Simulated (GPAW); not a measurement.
Two runs for the Ti K edge of atom 2 in BaTiO3 (Pm-3m). Run A: GPAW, PBE + U (Ti 4 eV), full core hole (charged cell), 20-atom cell with 6.9 Å between holes, 4×4×4 k points, dipole transitions, Gaussian full width 0.94 eV up to 4 eV, rising linearly to 3.5 eV at 25 eV. Run B differs in one choice.

Energy from the lowest empty level; intensity scaled to a mean of 1 over the first 20 eV:

| E (eV) | A | B |
| --- | --- | --- |
| -2.0 | 0.00 | 0.00 |
| -1.0 | 0.00 | 0.00 |
| 0.0 | 0.00 | 0.00 |
| 1.0 | 0.01 | 0.00 |
| 2.0 | 0.09 | 0.01 |
| 3.0 | 0.06 | 0.07 |
| 4.0 | 0.20 | 0.13 |
| 5.0 | 0.46 | 0.61 |
| 6.0 | 0.30 | 0.24 |
| 7.0 | 0.19 | 0.19 |
| 8.0 | 0.17 | 0.15 |
| 9.0 | 0.13 | 0.16 |
| 10.0 | 0.17 | 0.11 |
| 11.0 | 0.45 | 0.49 |
| 12.0 | 1.34 | 1.58 |
| 13.0 | 2.32 | 2.23 |
| 14.0 | 2.49 | 2.20 |
| 15.0 | 2.37 | 1.93 |
| 16.0 | 2.25 | 2.43 |
| 17.0 | 2.02 | 2.69 |
| 18.0 | 1.99 | 2.17 |
| 19.0 | 2.05 | 1.79 |
| 20.0 | 1.88 | 1.64 |
| 21.0 | 1.70 | 1.50 |
| 22.0 | 1.72 | 1.49 |
| 23.0 | 1.86 | 1.82 |
| 24.0 | 1.97 | 2.27 |
| 25.0 | 2.01 | 2.38 |
| 26.0 | 1.96 | 2.06 |
| 27.0 | 1.82 | 1.63 |
| 28.0 | 1.60 | 1.32 |
| 29.0 | 1.37 | 1.14 |
| 30.0 | 1.23 | 1.12 |
| 31.0 | 1.21 | 1.28 |
| 32.0 | 1.22 | 1.45 |

**Question.** What was changed?
a) the k mesh of the spectrum
b) the broadening
c) the volume of the cell
d) the size of the supercell

(a): run B changes the k-point spacing of the spectrum to 0.612. The scaled spectrum changes by 15 % r.m.s. Another feature, at 16.7 eV (2.73), becomes the highest below 24 eV; the one at 13.7 eV (2.50) is now at 13.4 eV (2.28). Other settings could leave a like mark; this is the one that was changed.

Wall times of the underlying runs (GPAW, PBE+U, BaTiO3, cutoff 500 eV), all on 4 MPI ranks of Arm Neoverse V2, shared host:

| run | atoms | k-mesh | spectrum's k-mesh | empty bands | core hole | wall time |
| --- | --- | --- | --- | --- | --- | --- |
| SCF | 5 | 6×6×6 | – | – | – | 8.3 s |
| core-level spectrum | 20 | 3×3×3 | 4×4×4 | 176 | FCH | 2.4 min |
| core-level spectrum (altered settings) | 20 | 3×3×3 | 2×2×2 | 176 | FCH | 92 s |

[Hosts, paths, dates, database ids (printed as entryN), source tags and the programs' standing remarks are cut or masked in the printed files.]

[Lists of maxima count a maximum above −3 eV only where it reaches 4 % of the highest in the window and stands out from its surroundings by 2 % of it (1.5 % where it reaches 55 %); shoulders and weaker maxima are passed over, and of the rest the first, up to two pre-edge ones and the few strongest are named.]
